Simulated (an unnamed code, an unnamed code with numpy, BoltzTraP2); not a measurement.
## TiO2 (Anatase): |S| of electrons against n = N_ionised, fitted and tested on a withheld row

System: TiO2 (Anatase), 2 Ti and 4 O in the cell, space group I4_1/amd. Cell as run: a = 5.458, b = 5.458, c = 5.458 Å, angles 139.4, 139.4, 58.7°, 6 atoms. From the study “TiO2 (Anatase): polar coupling, polarons and model mobilities”.

Method: DFT PBEsol, scalar-relativistic, plane waves, PAW (unnamed code). Settings shared by all rows: cutoff 420 eV. The relaxation-time mobilities include in-scattering, computed again from the inputs after a first pass without it. The continuum model cannot tell whether a carrier traps itself on a few atoms, as holes do in many halides and oxides. Two models stand side by side: the polaron model dresses the carrier and counts polar modes alone, while the relaxation-time model keeps the bare mass and adds acoustic and impurity scattering, so their mobilities need not agree. Hellwarth's formula also reads low where kT is well under the phonon energy, by about 3kT/2ħω. These are closed-form models on parabolic, isotropic bands, good for trends.

Parabolic valleys; elastic rates added, polar scattering with in-scattering (Rode's ladder).

Results; the value marked ? is withheld:

```csv
n = N_ionised (cm⁻³),|S| of electrons (μV/K)
1.000e15,1031
1.000e16,832
1.000e17,?
1.000e18,439
1.000e19,247
1.000e20,72
```

**Question.** Choose a law, fit it, and give the withheld |S| of electrons (n = N_ionised = 1.000e17 cm⁻³).

**Law.** For a non-degenerate semiconductor the Seebeck coefficient moves by (k/e) ln 10 = 198 μV/K for each decade of carriers, a straight line in log10 n. Only rows with |S| over 200 μV/K (a picked bound, near the onset of degeneracy) and past any maximum of |S| are used. In symbols, S = c0 + c1 log10 n, with |S| of electrons in μV/K.

**Fit.** Least squares on 4 rows: the means are 17 for log10 n and 637.25 for the value; the sums about the means are Sxx = 10 and Sxy = -1961. So c1 = Sxy/Sxx = -196.1 and c0 = 637.25 − c1 × 17 = 3970.95.

```csv
n = N_ionised (cm⁻³),log10 n,computed,fit,computed − fit
1.000e15,15,1031,1029.4,1.6
1.000e16,16,832,833.3,-1.3
1.000e18,18,439,441.2,-2.2
1.000e19,19,247,245.0,2.0
```

The slope is -196 μV/K a decade, 99 % of the non-degenerate 198.

**Prediction.** At n = N_ionised = 1.000e17 cm⁻³, log10 n = 17, so the law predicts 637.2 μV/K. The computed value is 634 μV/K, 3.2 below the prediction (0.5 % of it). The row lies between fitted rows, so this is an interpolation. The miss is 1.8 times the rms residual of the fit, 1.8.

Wall times in the study that this comes from, which may hold more runs than are used here (PBEsol, TiO2, 6 atoms), all on 4 threads of Arm Neoverse V2, shared host:

| program | run | k-mesh | cutoff | dense mesh | runs | wall time |
| --- | --- | --- | --- | --- | --- | --- |
| unnamed code | SCF | 6×6×6 | 420 eV | – | 1 | 1.4 s |
| unnamed code | relaxation of atoms | 10×10×10 | 420 eV | – | 1 | 8.1 s |
| unnamed code | SCF, dense-mesh levels and bands, from a saved state | 10×10×10 | 420 eV | 16×16×16 | 1 | 10 s |
| unnamed code | SCF and states at listed k-points, from a saved state | 10×10×10 | 420 eV | – | 2 | 2.6 to 5.6 s each |
| BoltzTraP2 | BoltzTraP2 interpolation and integration | – | – | 16×16×16 | 1 | 6.3 s |
| unnamed code | relaxation of atoms and states at listed k-points | 8×8×8 | 420 eV | – | 6 | 7.7 to 13 s each |
| unnamed code | SCF | 8×8×8 | 420 eV | – | 1 | 1.9 s |
| unnamed code | DFPT phonons | 10×10×10 | 420 eV | – | 1 | 6.8 min |

[Launcher and loader lines and one remark on files are left out of these logs.]

[Logs are printed without paths, hosts, clocks, repeated set-up lines and the standing remarks that a program may print on its own settings, such as how far it seeks lower states.]

[Hosts, paths, dates, database ids (printed as entryN), source tags and the programs' standing remarks are cut or masked in the printed files.]
